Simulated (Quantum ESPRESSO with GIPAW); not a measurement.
# Assigning the 19F lines of PF5

The values are calculated: DFT, PBEsol, plane-wave PAW (pslibrary 1.0.0 recipes), scalar-relativistic, GIPAW shieldings (Quantum ESPRESSO with GIPAW, a patched development version). Shieldings are without the macroscopic shape term, which is common to all sites.

```
P F
1.0
     5.44664    0.00000    0.00000
    -2.72332    4.71693    0.00000
     0.00000    0.00000    6.02490
P F
2 10
Direct
  0.33333 0.66667 0.25000
  0.66667 0.33333 0.75000
  0.66229 0.83114 0.25000
  0.33771 0.16886 0.75000
  0.83114 0.16886 0.75000
  0.16886 0.33771 0.25000
  0.33333 0.66667 0.98386
  0.66667 0.33333 0.48386
  0.66667 0.33333 0.01614
  0.33333 0.66667 0.51614
  0.16886 0.83114 0.25000
  0.83114 0.66229 0.75000
```

The cell is a computed entry of the Materials Project; it need not be the form that is stable at ambient conditions. The coordinates shown are those after relaxation (atoms relaxed).

The F sites:

```
site  atom no.  atoms in cell  site symmetry  surroundings  bonds (Å)
F(1)         3              6            mm2    bound to P      1.552
F(2)         7              4             3m    bound to P      1.603
```

The lines, in order of position:

```
line  σ_iso (ppm)  relative area  span (ppm)  skew
   A        191.2              3       189.3  0.55
   B        182.1              2       175.1  1.00
```

Simulated spectrum: 19F MAS at 40 kHz, 23.5 T (941.8 MHz), lines broadened by 2 ppm; the axis counts ppm from the isotropic position of the most shielded site, as −Δσ; rigid lattice, with dipolar and J couplings left out. Its lines over 1.5 % of the strongest:

```
offset (ppm)  area
       127.4  0.03
        94.1  0.09
        84.9  0.14
        51.6  0.63
        42.5  0.87
         9.2  0.64
         0.0  1.00
       -33.3  0.25
       -42.5  0.43
       -75.8  0.21
       -84.9  0.29
      -118.3  0.04
      -127.4  0.06
```

Assign each line to a crystallographic site.

The calculated assignment is A is F(1) (bound to P); B is F(2) (bound to P). The areas settle A and B, whose multiplicities are unique. F(2) lies on an axis of order three or more, which demands an axial or isotropic tensor.

Wall times in the study that this comes from, which may hold more runs than are used here (PBEsol, PF5, 12 atoms, k-mesh 3×3×3, cutoff 55 Ry), all on 4 MPI ranks of Arm Neoverse V1, shared host:

| program | run | wall time |
| --- | --- | --- |
| Quantum ESPRESSO's pw.x | SCF | 29 s |
| Quantum ESPRESSO's gipaw.x | NMR shieldings | 3.9 min |

Each time is that of one step. Some steps read the files of earlier runs, which need not all be listed here.

[Banner, clock, file and message-heading lines were taken out of the pw.x and gipaw.x logs.]

[Logs are printed without paths, hosts, clocks, repeated set-up lines and the standing remarks that a program may print on its own settings, such as how far it seeks lower states.]

[Hosts, paths, dates, database ids (printed as entryN), source tags and the programs' standing remarks are cut or masked in the printed files.]

[This study's Quantum ESPRESSO runs used a patched development version (8.0dev).]
